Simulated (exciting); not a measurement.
SnO2 (Cassiterite), space group P4_2/mnm, O K edge of atom 3, with nearest neighbours 3 Sn at 2.05 Å and 1 O at 2.59 Å (site symmetry m2m); the tensor is averaged over the atoms equivalent by symmetry. Method: exciting, all-electron LAPW+lo, PBE, exchange and screened direct term (singlet BSE), 3×3×5 shifted k points, 26 conduction bands, |G+q| up to 3 bohr⁻¹, full RPA screening with nempty = 52, Lorentzian half width 0.45 eV.

```
Sn O
1.0
     4.73800    0.00000    0.00000
     0.00000    4.73800    0.00000
     0.00000    0.00000    3.18650
Sn O
2 4
Direct
  0.50000 0.50000 0.50000
  0.00000 0.00000 0.00000
  0.80710 0.19290 0.50000
  0.69290 0.69290 0.00000
  0.19290 0.80710 0.50000
  0.30710 0.30710 0.00000
```

Energy from the Kohn–Sham onset, core level to the lowest empty state found on the meshes used; scaled to the maximum of the polarisation mean:

```tsv
E (eV)	curve 1	curve 2
-2.5	0.03	0.02
-2.0	0.04	0.02
-1.5	0.05	0.03
-1.0	0.07	0.04
-0.5	0.11	0.06
0.0	0.19	0.10
0.5	0.30	0.19
1.0	0.49	0.38
1.5	0.93	0.55
2.0	1.66	0.65
2.5	1.24	0.52
3.0	0.68	0.43
3.5	0.48	0.33
4.0	0.49	0.29
4.5	0.41	0.33
5.0	0.45	0.47
5.5	0.50	0.42
6.0	0.62	0.39
6.5	0.81	0.63
7.0	0.58	0.63
7.5	0.39	0.65
8.0	0.41	0.86
8.5	0.47	0.78
9.0	0.35	0.67
9.5	0.31	0.63
10.0	0.27	0.48
10.5	0.21	0.28
11.0	0.15	0.18
11.5	0.13	0.13
12.0	0.10	0.12
12.5	0.09	0.12
13.0	0.09	0.13
13.5	0.07	0.11
14.0	0.07	0.09
14.5	0.09	0.10
15.0	0.10	0.12
15.5	0.11	0.12
16.0	0.13	0.14
16.5	0.12	0.16
17.0	0.11	0.16
17.5	0.11	0.17
18.0	0.11	0.20
18.5	0.11	0.17
19.0	0.12	0.13
19.5	0.12	0.14
20.0	0.11	0.13
20.5	0.10	0.13
21.0	0.10	0.15
21.5	0.12	0.18
```

Q: The curves are the diagonal elements of Im ε for ε ∥ c and ⊥ c. Which is which?

Curve 1: ε ∥ c, maxima 2.1 eV (1.71), 6.5 eV (0.82) and 8.5 eV (0.48). Curve 2: ε ⊥ c, maxima 1.9 eV (0.66), 6.7 eV (0.69) and 8.1 eV (0.87); 2 lower ones aren't listed. A K edge probes the empty p states along ε, which follow the bonds' lengths and directions.

Wall times in the study that this comes from, which may hold more runs than are used here (exciting, PBE, LAPW, SnO2, 6 atoms, k-mesh 3×3×5), all on 4 MPI ranks of Arm Neoverse V1, shared host:

| run | empty bands | runs | wall time |
| --- | --- | --- | --- |
| SCF | – | 2 | 72 to 75 s each |
| core-level BSE | 26 | 1 | 12 min |

Each time is that of one step. Some steps read the files of earlier runs, which need not all be listed here.

[Banner, clock and machine lines of the logs are left out without a mark of their own.]

[Logs are printed without paths, hosts, clocks, repeated set-up lines and the standing remarks that a program may print on its own settings, such as how far it seeks lower states.]

[Hosts, paths, dates, database ids (printed as entryN), source tags and the programs' standing remarks are cut or masked in the printed files.]
